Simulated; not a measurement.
**Charge state −1 of V_S in CdS (P6_3mc)**

Wanted: the geometry of V_S at charge −1 in CdS (P6_3mc), and the states that it brings. We take a cell of 72 host atoms with 1 S taken out.

Calculated with an electronic-structure code; plane-wave PAW DFT, r2SCAN; relaxation and single points of a defect supercell at fixed charge in a uniform background.

### 1. The starting structure

The cell holds 71 atoms: 36 Cd and 35 S. Its edges and angles: a = 12.492 Å, b = 12.492 Å, c = 13.535 Å, α = 90.0°, β = 90.0°, γ = 120.0°. It derives from CdS (space group P6_3mc). Nearest the centre at fractional (0.556, 0.444, 0.438): Cd61 at 2.54 Å, Cd30 at 2.54 Å, Cd37 at 2.54 Å, Cd33 at 2.55 Å, S63 at 4.15 Å, S32 at 4.15 Å, S59 at 4.15 Å, S28 at 4.15 Å. The cell carries charge −1.

Structure file:

```xyz
71
Lattice="12.4917 0.0000 0.0000 -6.2458 10.8181 0.0000 0.0000 0.0000 13.5350" Properties=species:S:1:pos:R:3 pbc="T T T"
Cd    2.0819    1.2020    3.3845
Cd    0.0000    2.4040    0.0007
S     2.0819    1.2020    5.9344
S     0.0000    2.4040    2.5506
Cd    2.0819    1.2020   10.1520
Cd    0.0000    2.4040    6.7682
S     2.0819    1.2020   12.7019
S     0.0000    2.4040    9.3181
Cd    0.0000    4.8080    3.3845
Cd   -2.0819    6.0101    0.0007
S     0.0000    4.8080    5.9344
S    -2.0819    6.0101    2.5506
Cd    0.0000    4.8080   10.1520
Cd   -2.0819    6.0101    6.7682
S     0.0000    4.8080   12.7019
S    -2.0819    6.0101    9.3181
Cd   -2.0819    8.4141    3.3845
Cd   -4.1639    9.6161    0.0007
S    -2.0819    8.4141    5.9344
S    -4.1639    9.6161    2.5506
Cd   -2.0819    8.4141   10.1520
Cd   -4.1639    9.6161    6.7682
S    -2.0819    8.4141   12.7019
S    -4.1639    9.6161    9.3181
Cd    6.2458    1.2020    3.3845
Cd    4.1639    2.4040    0.0007
S     6.2458    1.2020    5.9344
S     4.1639    2.4040    2.5506
Cd    6.2458    1.2020   10.1520
Cd    4.1639    2.4040    6.7682
S     6.2458    1.2020   12.7019
S     4.1639    2.4040    9.3181
Cd    4.1639    4.8080    3.3845
Cd    2.0819    6.0101    0.0007
S     2.0819    6.0101    2.5506
Cd    4.1639    4.8080   10.1520
Cd    2.0819    6.0101    6.7682
S     4.1639    4.8080   12.7019
S     2.0819    6.0101    9.3181
Cd    2.0819    8.4141    3.3845
Cd    0.0000    9.6161    0.0007
S     2.0819    8.4141    5.9344
S     0.0000    9.6161    2.5506
Cd    2.0819    8.4141   10.1520
Cd    0.0000    9.6161    6.7682
S     2.0819    8.4141   12.7019
S     0.0000    9.6161    9.3181
Cd   10.4097    1.2020    3.3845
Cd    8.3278    2.4040    0.0007
S    10.4097    1.2020    5.9344
S     8.3278    2.4040    2.5506
Cd   10.4097    1.2020   10.1520
Cd    8.3278    2.4040    6.7682
S    10.4097    1.2020   12.7019
S     8.3278    2.4040    9.3181
Cd    8.3278    4.8080    3.3845
Cd    6.2458    6.0101    0.0007
S     8.3278    4.8080    5.9344
S     6.2458    6.0101    2.5506
Cd    8.3278    4.8080   10.1520
Cd    6.2458    6.0101    6.7682
S     8.3278    4.8080   12.7019
S     6.2458    6.0101    9.3181
Cd    6.2458    8.4141    3.3845
Cd    4.1639    9.6161    0.0007
S     6.2458    8.4141    5.9344
S     4.1639    9.6161    2.5506
Cd    6.2458    8.4141   10.1520
Cd    4.1639    9.6161    6.7682
S     6.2458    8.4141   12.7019
S     4.1639    9.6161    9.3181
```

Known beforehand: the electronic dielectric constant, (6.29, 6.29, 6.38), and the static one, (9.82, 9.82, 10.49), computed on the host (DFPT, PBEsol, on the r2SCAN cell), and a cell off the functional's own equilibrium shifts the ionic part.

The cell's shortest repeat is 12.5 Å.

The total moment is held at 1 μB.

### 2. Relaxing the atoms, r2SCAN

Each atom starts 0.05 Å or so off its site in a random direction: a symmetric start keeps its symmetry, and would miss off-centre moves and Jahn–Teller distortions. Forces are taken at one point at (¼, ¼, ¼). The cell holds 1 electron more than the neutral one, with a uniform background that keeps it neutral on the whole. The electron count is odd, so at least one spin is unpaired; this run locks the moment at 1 μB.

qm1_M1.relax/input.yaml reads:

```yaml
crystal:
  lattice:
    - [4.16389211, -3.0e-08, 0.0]
    - [-2.08194603, 3.60603636, 0.0]
    - [0.0, 0.0, 6.76750658]
  atoms:
    - { symbol: Cd, position: [0.66666667, 0.33333333, 0.50010523] }
    - { symbol: Cd, position: [0.33333333, 0.66666667, 0.00010523] }
    - { symbol: S, position: [0.66666667, 0.33333333, 0.87689477] }
    - { symbol: S, position: [0.33333333, 0.66666667, 0.37689477] }
  supercell: [3, 3, 2]
  defects: [{ vacancy: 34 }]
total_charge: -1
basis:
  ecutwfc: 500
  xc_grid: 2
hamiltonian:
  xc: r2scan
  pseudopotentials: { kind: paw, paw: { folder: soft_1 } }
kpoints:
  mp_grid: { grid: [1, 1, 1], shift: [0.25, 0.25, 0.25] }
magnetization:
  spin_polarized: true
  initial_magnetization: 1
  spin_locking: { lock_magnetization: hard }
scf:
  occupations: { method: fixed }
  max_iter: 60
output:
  forces: true
  charged_corrections: { epsilon: [6.29, 6.29, 6.38], static_epsilon: [9.82, 9.82, 10.49] }
relax:
  f_tol: 0.02
  max_steps: 80
  random_displacement: { amplitude: 0.05, seed: 8464 }
checkpoint:
  write: "../qm1_M1.relax.run"
  compress: false
  write_wavefunctions: true
  write_every: 100000
```

Run with:

```
$ dft run input.yaml --threads 6 --pin off --max-ram 37683MiB --backend cuda --events-out ev --progress --plain --runs-dir out
```

Numbers of over 12 decimals in the logs are rounded to 6 here.

The log of the run:

```text
[... repeated set-up lines and file paths are left out, and long positions are rounded to six places ...]
Warning: This run holds its total moment fixed (magnetization.spin_locking.lock_magnetization: hard) and mixes its density by anderson or broyden (scf.mixing.algorithm, typed or taken by auto). [...]
Engine: dft, x86_64-unknown-linux-gnu
Pseudopotentials: kind: paw
Pseudopotential: Cd, paw, valence charge 20, recommended cutoff 500 eV (meta_gga), soft_1/Cd.paw
Pseudopotential: S, paw, valence charge 6, recommended cutoff 500 eV (meta_gga), soft_1/S.paw
Functional definition: r2SCAN
  parameter k0 = 0.174
  parameter k1 = 0.065
  parameter a1 = 4.9479
  exchange = r2scan_x(k0 = k0, k1 = k1, a1 = a1)
  correlation = r2scan_c
device memory: the entry about to start is reckoned to put 13.8 GiB on a device that reports 78.6 GiB free
GPU FFT provider: cuFFT
GPU libraries: cuBLAS 13.8.2, cuFFT 12.4.0, cuSOLVER 12.3.4
Crystal: 71 atoms, lattice volume = 1829.072 Å³
Basis set: ecut = 500 eV, 46549 PW (Γ), exchange–correlation on 192×192×200 points (8 copies of the dense FFT grid, shifted against one another)
Bands: 560, of which v1, the nominal top of the filled ones, is band 466 counted from 1 (465 counted from 0)
Symmetry: 1 space group operations
k-points: 1
Non-local potential: Cd, projectors of the file, l = 0: 3, l = 1: 2, l = 2: 2, l = 3: 1
Non-local potential: S, projectors of the file, l = 0: 2, l = 1: 2, l = 2: 1
PAW form: soft (Blöchl's): semilocal exchange-correlation on the pseudo side does not see the compensation charge
PAW frozen core: Cd, regenerated for the run's functional (the file was generated under x = pbe(κ = 0.804, μ = 0.219515), c = pbe(β = 0.066725))
PAW frozen core: S, regenerated for the run's functional (the file was generated under x = pbe(κ = 0.804, μ = 0.219515), c = pbe(β = 0.066725))
PAW one-centre angular grid: Cd, 590 points (default); XC on 160 Gauss nodes
PAW one-centre angular grid: S, 302 points (default); XC on 160 Gauss nodes
Initial density: superposition of atomic densities (chi_scale 0.1, normalization cell, long waves kept (reshape's long-wave potential 0.17 eV rms))
Starting moments: Σ|m| = 1 μB on 71 of 71 sites
Initial wavefunctions: pseudopotential atomic-orbital guess
GPU buffer pool allocated for 921600 grid points (all kernels)
GPU transforms: local potential and band sums: pruned to the plane-wave sphere, on 96×96×100
Functional: x = r2scan, c = r2scan; τ floored in thin density (d = 2e-4 eV/Å³)
iter 1 solved again at ethr=1.42e-3 eV; its pass at ethr=3.10e-3 eV (dr2=1.32e1 eV) is discarded
SCF iter   1: F=—  HF=-329404.931764 eV  |F-HF|=—  |Δ(HF+E_count)|=         —  Δρ=1.44e-2 (↑1.38e-2 ↓1.44e-2)  dr2=1.32e1  dr2_τ=1.57e-1  dr2_m=1.41e-2  M=1.000 μB ∫|m|=1.004 μB  β_m=1.20  ethr=1.42e-3  ⟨swp⟩=1.0  Hψ=4458  notcnv=0  defer=176
preconditioner: auto → Resta (q_TF=auto, 2.438 Å⁻¹)  ε∞=4.3  [insulator: Δε(μ)=0.246 eV  Ē_g=12.125 eV  n_scr=442 (ndim 8)  ℏωp=22.0 eV  f_vac=0.085  ε∞_Penn≈4.3]
spin=Collinear: Resta preconditioning applied to the charge; magnetization (m = ρ↑ − ρ↓) channel mixes plain (no charge-response kernel on spin).
SCF iter   2: F=—  HF=-329405.139757 eV  |F-HF|=—  |Δ(HF+E_count)|=   2.08e-1  Δρ=1.01e-2 (↑1.01e-2 ↓1.01e-2)  dr2=6.63e0  dr2_τ=9.42e-2  dr2_m=7.92e-4  M=1.000 μB ∫|m|=1.091 μB  β_m=1.20  ethr=1.42e-3  ⟨swp⟩=2.0  Hψ=952  notcnv=0  defer=184  κ⁻¹=1.0e0(r=1)
SCF iter   3: F=—  HF=-329405.717835 eV  |F-HF|=—  |Δ(HF+E_count)|=   5.78e-1  Δρ=3.89e-3 (↑3.89e-3 ↓3.86e-3)  dr2=8.96e-1  dr2_τ=7.22e-3  dr2_m=2.77e-3  M=1.000 μB ∫|m|=1.253 μB  β_m=1.20  ethr=7.12e-4  ⟨swp⟩=4.0  Hψ=2036  notcnv=0  defer=185  κ⁻¹=5.7e-2(r=2)
SCF iter   4: F=—  HF=-329405.853537 eV  |F-HF|=—  |Δ(HF+E_count)|=   1.36e-1  Δρ=2.12e-3 (↑2.12e-3 ↓2.12e-3)  dr2=3.11e-1  dr2_τ=1.51e-3  dr2_m=2.89e-4  M=1.000 μB ∫|m|=1.193 μB  β_m=1.20  ethr=9.63e-5  ⟨swp⟩=2.0  Hψ=1179  notcnv=0  defer=185  κ⁻¹=1.7e-2(r=3)
SCF iter   5: F=—  HF=-329405.919425 eV  |F-HF|=—  |Δ(HF+E_count)|=   6.59e-2  Δρ=7.23e-4 (↑6.67e-4 ↓7.23e-4)  dr2=3.48e-2  dr2_τ=2.38e-4  dr2_m=3.97e-4  M=1.000 μB ∫|m|=1.118 μB  β_m=1.20  ethr=3.34e-5  ⟨swp⟩=3.0  Hψ=1599  notcnv=0  defer=185  κ⁻¹=1.7e-3(r=4)
SCF iter   6: F=—  HF=-329405.924402 eV  |F-HF|=—  |Δ(HF+E_count)|=   4.98e-3  Δρ=4.28e-4 (↑4.28e-4 ↓4.25e-4)  dr2=1.24e-2  dr2_τ=1.08e-4  dr2_m=1.35e-4  M=1.000 μB ∫|m|=1.128 μB  β_m=1.20  ethr=3.74e-6  ⟨swp⟩=2.5  Hψ=1514  notcnv=0  defer=185  κ⁻¹=8.2e-4(r=5)
SCF iter   7: F=—  HF=-329405.923016 eV  |F-HF|=—  |Δ(HF+E_count)|=   1.39e-3  Δρ=2.30e-4 (↑2.30e-4 ↓2.26e-4)  dr2=3.47e-3  dr2_τ=5.00e-5  dr2_m=3.22e-5  M=1.000 μB ∫|m|=1.133 μB  β_m=1.20  ethr=1.33e-6  ⟨swp⟩=2.0  Hψ=1595  notcnv=0  defer=185  κ⁻¹=2.5e-4(r=6)
SCF iter   8: F=—  HF=-329405.945114 eV  |F-HF|=—  |Δ(HF+E_count)|=   2.21e-2  Δρ=1.08e-4 (↑1.08e-4 ↓1.02e-4)  dr2=8.13e-4  dr2_τ=4.78e-6  dr2_m=2.60e-6  M=1.000 μB ∫|m|=1.130 μB  β_m=1.20  ethr=3.73e-7  ⟨swp⟩=2.0  Hψ=1550  notcnv=0  defer=185  κ⁻¹=2.5e-5(r=7)
SCF iter   9: F=—  HF=-329405.945413 eV  |F-HF|=—  |Δ(HF+E_count)|=   2.99e-4  Δρ=4.96e-5 (↑4.34e-5 ↓4.96e-5)  dr2=1.69e-4  dr2_τ=1.28e-6  dr2_m=2.32e-6  M=1.000 μB ∫|m|=1.130 μB  β_m=1.20  ethr=8.73e-8  ⟨swp⟩=3.0  Hψ=1233  notcnv=0  defer=185  κ⁻¹=1.1e-5(r=8)
SCF iter  10: F=—  HF=-329405.945448 eV  |F-HF|=—  |Δ(HF+E_count)|=   3.51e-5  Δρ=2.35e-5 (↑2.29e-5 ↓2.35e-5)  dr2=1.94e-5  dr2_τ=6.22e-7  dr2_m=5.19e-7  M=1.000 μB ∫|m|=1.128 μB  β_m=1.20  ethr=1.82e-8  ⟨swp⟩=2.0  Hψ=1589  notcnv=0  defer=185  κ⁻¹=3.0e-6(r=8)
SCF iter  11: F=—  HF=-329405.945450 eV  |F-HF|=—  |Δ(HF+E_count)|=   1.46e-6  Δρ=1.63e-5 (↑1.60e-5 ↓1.63e-5)  dr2=8.27e-6  dr2_τ=3.27e-7  dr2_m=1.52e-7  M=1.000 μB ∫|m|=1.128 μB  β_m=1.20  ethr=1.07e-9  ⟨swp⟩=5.0  Hψ=2821  notcnv=0  κ⁻¹=9.5e-6(r=8)
SCF iter  12: F=-329405.945449 eV  HF=-329405.945453 eV  |F-HF|=4.18e-6  |Δ(HF+E_count)|=   3.11e-6  Δρ=6.39e-6 (↑6.39e-6 ↓6.19e-6)  dr2=1.59e-6  dr2_τ=3.26e-8  dr2_m=8.84e-8  M=1.000 μB ∫|m|=1.128 μB  ethr=8.88e-10  ⟨swp⟩=4.0  Hψ=2814  notcnv=0
SCF 1 converged in 12 iterations: F = -329405.945449 eV  dr2 = 1.59e-6
  greatest PAW one-centre occupation: 1.002 electrons in one spin orbital (limit 2), on the Cd atom at site 60 (counted from 0), in its partial waves of l = 0
relax step   1: F+E_penalty+E_count = -329405.94544865 eV  Δ(F+E_penalty+E_count) = +0.000e0 eV  max|allowed force component| = 8.440e-1 eV/Å  Δτ_max = 0.0000 Å  (12 SCF iters, dr2 threshold 1.00e-5 eV, accepted)
[... the SCF cycles and remarks between the steps are left out from here to the last step ...]
[...]
SCF iter   3: F=—  HF=-329407.806948 eV  |F-HF|=—  |Δ(HF+E_count)|=   1.15e-4  Δρ=6.30e-5 (↑6.29e-5 ↓6.30e-5)  dr2=1.13e-4  dr2_τ=3.78e-6  dr2_m=6.53e-8  M=1.000 μB ∫|m|=1.145 μB  β_m=1.20  ethr=2.08e-8  ⟨swp⟩=2.0  Hψ=1869  notcnv=0  defer=184  κ⁻¹=1.4e-3(r=2)
SCF iter   4: F=—  HF=-329407.832123 eV  |F-HF|=—  |Δ(HF+E_count)|=   2.52e-2  Δρ=1.34e-5 (↑1.28e-5 ↓1.34e-5)  dr2=1.41e-5  dr2_τ=1.30e-7  dr2_m=2.55e-7  M=1.000 μB ∫|m|=1.145 μB  β_m=1.20  ethr=1.22e-8  ⟨swp⟩=2.0  Hψ=1871  notcnv=0  defer=180  κ⁻¹=2.0e-4(r=3)
SCF iter   5: F=—  HF=-329407.832127 eV  |F-HF|=—  |Δ(HF+E_count)|=   4.52e-6  Δρ=6.40e-6 (↑6.40e-6 ↓6.26e-6)  dr2=4.66e-6  dr2_τ=2.56e-8  dr2_m=5.40e-8  M=1.000 μB ∫|m|=1.145 μB  β_m=1.20  ethr=1.52e-9  ⟨swp⟩=2.0  Hψ=1869  notcnv=0  defer=180  κ⁻¹=1.6e-4(r=4)
SCF iter   6: F=—  HF=-329407.832127 eV  |F-HF|=—  |Δ(HF+E_count)|=   1.98e-7  Δρ=3.84e-6 (↑3.83e-6 ↓3.84e-6)  dr2=6.80e-7  dr2_τ=1.19e-8  dr2_m=9.40e-9  M=1.000 μB ∫|m|=1.145 μB  β_m=1.20  ethr=5.00e-10  ⟨swp⟩=2.5  Hψ=1798  notcnv=0  defer=180  κ⁻¹=3.4e-5(r=5)
SCF iter   7: F=—  HF=-329407.832128 eV  |F-HF|=—  |Δ(HF+E_count)|=   2.65e-7  Δρ=2.47e-6 (↑2.47e-6 ↓2.47e-6)  dr2=1.92e-7  dr2_τ=3.64e-9  dr2_m=1.21e-9  M=1.000 μB ∫|m|=1.145 μB  β_m=1.20  ethr=7.30e-11  ⟨swp⟩=2.5  Hψ=1870  notcnv=0  defer=180  κ⁻¹=5.0e-6(r=6)
SCF iter   8: F=-329407.832128 eV  HF=-329407.832128 eV  |F-HF|=2.57e-8  |Δ(HF+E_count)|=   1.19e-7  Δρ=9.75e-7 (↑9.49e-7 ↓9.75e-7)  dr2=4.68e-8  dr2_τ=5.06e-10  dr2_m=6.50e-10  M=1.000 μB ∫|m|=1.145 μB  ethr=1.07e-11  ⟨swp⟩=4.5  Hψ=3123  notcnv=0
SCF 11 converged in 8 iterations: F = -329407.832128 eV  dr2 = 4.68e-8
relax step  11: F+E_penalty+E_count = -329407.83212781 eV  Δ(F+E_penalty+E_count) = -2.574e-4 eV  max|allowed force component| = 9.871e-3 eV/Å  Δτ_max = 0.0109 Å  (8 SCF iters, accepted)
NSCF: frozen V_eff on 1 k-points
the band table was solved once a step of the walk had ended and its energy, with any forces and stress, was formed, with the checks that follow a solve (5592 applications of the Hamiltonian). They found nothing against the state; [...]
iter 1 solved again at ethr=5.04e-12 eV; its pass at ethr=3.10e-3 eV (dr2=4.69e-8 eV) is discarded
SCF iter   1: F=—  HF=-329407.832128 eV  |F-HF|=—  |Δ(HF+E_count)|=         —  Δρ=9.75e-7 (↑9.49e-7 ↓9.75e-7)  dr2=4.68e-8  dr2_τ=5.05e-10  dr2_m=6.49e-10  M=1.000 μB ∫|m|=1.145 μB  β_m=1.20  ethr=5.04e-12  ⟨swp⟩=2.0  Hψ=4037  notcnv=0
SCF iter   2: F=-329407.832128 eV  HF=-329407.832128 eV  |F-HF|=1.64e-8  |Δ(HF+E_count)|=   1.59e-8  Δρ=7.04e-7 (↑6.98e-7 ↓7.04e-7)  dr2=2.81e-8  dr2_τ=2.54e-10  dr2_m=4.55e-11  M=1.000 μB ∫|m|=1.145 μB  ethr=5.03e-12  ⟨swp⟩=3.5  Hψ=2451  notcnv=0
SCF 12 converged in 2 iterations: F = -329407.832128 eV  dr2 = 2.81e-8
NSCF: frozen V_eff on 1 k-points
the band table was solved once a step of the walk had ended and its energy, with any forces and stress, was formed, with the checks that follow a solve (3981 applications of the Hamiltonian). They found nothing against the state; [...]
SCF converged after 2 iterations
Stability not checked: this state was not tested for a lower state beside it, because the mixer in use, unlike msr1, does not test its closes by its own steps (another_mixer; see scf.mixing.algorithm and scf.lower_state_search)
Magnetization: 1.0000 μB (466.0000 up, 465.0000 down)
Absolute magnetization: 1.1714 μB (∫|ρ↑−ρ↓|, with the PAW one-centre terms)
Spin contamination: 0.0057 ħ² per cell (⟨S²⟩ above its minimum at these occupations)
Per-site moments (μB) at R_I (Å): [(-0.000330746, 1.049098), (0.000229412, 1.051399), (0.018249, 1.049098), [... 68 left out ...]
Free energy (F): -329407.832128 eV
Harris-Foulkes:  -329407.832128 eV  (|F-HF|=1.64e-8)
Internal energy: -329407.832128 eV  (E = F + TS)
E sigma→0 (E₀):  -329407.832128 eV
Fermi energy:    7.852740 (↑ 7.852740, ↓ 6.102593) eV
--- Per-component energies (eV) ---
  E_band       = -19566.562036
  E_kinetic    = 19533.156226
  E_local      = -147440.077505  (includes V_loc(G=0)·N_el)
  E_nonlocal   = 5577.436841
  E_hartree    = 67103.430225
  E_xc         = -8281.188723
  E_vxc        = -10906.247059  (∫ρ·V_xc dr)
  E_paw        = -169987.441662  (= ΣΔE_a)
  E_vpaw       = -21220.677550  (= ΣTr[D̂ρ^β])
  E_aug_tail   = 0.000406  (compensation charges beyond the density's cutoff)
  E_vtau       = 682.986523  (kinetic-family band-sum trace: ∫τ·v_τ [+ j·A + Jᵃ·Aᵃ] dr)
  E_ewald      = -95888.974570
  E_core_change = -24.173366  (= ΣΔE_core)
  E_smearing   = -0.000000  (= −TS)
  E_closure    = -0.000000  (closes the sum)
  E_deformation_potential = -12.352601  (in the stress; not in F)
  Σ components = -329407.832128   (vs F -329407.832128, Δ=0.00e0)
--- Forces (eV/Å), atoms counted from 1 ---
  atom   1  Cd     0.00066320     0.00069832    -0.00243653
  atom   2  Cd    -0.00016064    -0.00070704    -0.00039343
  [... 25 atoms left out ...]
  atom  28  S     -0.00083048    -0.00357194    -0.00027190
  [... 1 atom left out ...]
  atom  30  Cd     0.00320075     0.00286996     0.00219757
  [... 1 atom left out ...]
  atom  32  S     -0.00332971    -0.00073803     0.00206849
  atom  33  Cd    -0.00369692     0.00324043     0.00776428
  [... 1 atom left out ...]
  atom  35  S     -0.00359183     0.00215687    -0.00987778
  [... 1 atom left out ...]
  atom  37  Cd     0.00381315    -0.00184780    -0.00750279
  [... 1 atom left out ...]
  atom  39  S     -0.00024789    -0.00147509    -0.00406397
  [... 19 atoms left out ...]
  atom  59  S      0.00417232     0.00173816     0.00349787
  [... 1 atom left out ...]
  atom  61  Cd    -0.00178973    -0.00416546     0.00078521
  [... 1 atom left out ...]
  atom  63  S     -0.00020058     0.00017402     0.00222798
  [... 8 atoms left out ...]
  max |Σ_I F_I| component: 2.94e-4 eV/Å
--- Charged-cell corrections in eV (Makov–Payne, q = -1.000 e, ε = [9.820, 9.820, 10.490]) ---
  F (periodic)     = -329407.832128  (uncorrected; the corrections below are reported, never added to it)
  E_corr1          = +0.166944  (monopole, q²α_M/2ε̄L, of the cell on which ε is isotropic)
  F Makov-Payne    = -329407.665184  (F + E_corr1; no measured alignment; for a localised charge, not one spread in a band: unchecked)
  no potential alignment in this run, which stands beside a crystal: run the host's input off dft write-host-input, and read the two finished runs by dft place-levels (neither reads a slab, a wire or a sheet, whose cell leaves a vacuum)
--- Band table (eV) ---
  k-point 0 ↑: bands = ["-97.9390", "-97.9291", "-97.9023", "-97.8938", [... 552 left out ...] "13.7016", "13.7187", "13.7606", "13.7851"]
  k-point 0 ↓: bands = ["-97.9256", "-97.9151", "-97.9023", "-97.8937", [... 552 left out ...] "13.7149", "13.7306", "13.7729", "13.7994"]
--- Relaxed structure (11 steps of the walk, 9 accepted, 0 SCFs on fresh bases) ---
  F+E_penalty+E_count = -329407.83212781 eV   max|allowed force component| = 9.871e-3 eV/Å
  atoms:
    - { symbol: Cd, position: [0.218776, 0.105459, 0.250032] }
    - { symbol: Cd, position: [0.112249, 0.222842, -0.001734] }
    [... 25 atoms left out ...]
    - { symbol: S, position: [0.442192, 0.218716, 0.190108] }
    [... 1 atom left out ...]
    - { symbol: Cd, position: [0.457858, 0.258615, 0.471411] }
    [... 1 atom left out ...]
    - { symbol: S, position: [0.448714, 0.230250, 0.670816] }
    - { symbol: Cd, position: [0.539958, 0.425209, 0.295026] }
    [... 1 atom left out ...]
    - { symbol: S, position: [0.448881, 0.547396, 0.197688] }
    [... 1 atom left out ...]
    - { symbol: Cd, position: [0.489634, 0.546408, 0.490584] }
    [... 1 atom left out ...]
    - { symbol: S, position: [0.448405, 0.554022, 0.681866] }
    [... 19 atoms left out ...]
    - { symbol: S, position: [0.758846, 0.544785, 0.200542] }
    [... 1 atom left out ...]
    - { symbol: Cd, position: [0.738262, 0.556179, 0.495474] }
    [... 1 atom left out ...]
    - { symbol: S, position: [0.776206, 0.555029, 0.686315] }
    [... 8 atoms left out ...]
```

The job ended after 41 s (1 × NVIDIA H100 80GB HBM3 with 6 threads of AMD EPYC 7R13 (Zen 3), shared host; peak memory 4.7 GiB; 66 s of CPU time).

Step by step:

```
step  energy less that of the first step (eV)  largest force component (eV/Å)
   1                                   0.0000                          0.8440
   2                                  -1.0424                          0.6155
   3                                  -1.5267                          0.3962
   4                                  -1.7834                          0.1659
   5                                  -1.8270                          0.3685
   6                                  -1.8801                          0.0428
   7                                  -1.8799                          0.0708
   8                                  -1.8801                          0.0428
   9                                  -1.8799                          0.0706
  10                                  -1.8864                          0.0201
  11                                  -1.8867                          0.0099
```

Relaxation steps 7, 9 were tried and not accepted.

The atoms that moved most (Å, from the sites as typed, ahead of the random displacement, the mean shift of all atoms taken out):

```
atom      dx      dy      dz  length
Cd33  -0.073  -0.207   0.611   0.649
Cd37   0.624  -0.098  -0.126   0.644
Cd30  -0.058   0.395  -0.386   0.555
Cd61  -0.495   0.008  -0.060   0.499
 S59  -0.167  -0.115   0.166   0.262
 S32   0.005   0.088  -0.237   0.253
 S11   0.188   0.116   0.070   0.232
 S58  -0.168   0.119   0.072   0.218
```

The largest force component ends at 0.0099 eV/Å, within the tolerance of 0.02 eV/Å. The energy fell by 1.89 eV, counted from the randomly displaced start.

The atoms nearest to the centre after the run:

```
atom  distance (Å)
Cd33         1.954
Cd37         1.961
Cd30         2.060
Cd61         2.137
 S59         3.899
 S32         3.907
 S35         3.970
 S11         3.980
 S58         3.996
```

[end of part 1 of 2]

[Logs are printed without paths, hosts, clocks, repeated set-up lines and the standing remarks that a program may print on its own settings, such as how far it seeks lower states.]

[Hosts, paths, dates, database ids (printed as entryN), source tags and the programs' standing remarks are cut or masked in the printed files.]

[A defect's name tells the site on which it was built; relaxed atoms can leave that site.]

[For some hosts the program warned that the k-mesh of the response run may be too coarse for force constants and the static dielectric constant; such warnings are not shown here.]
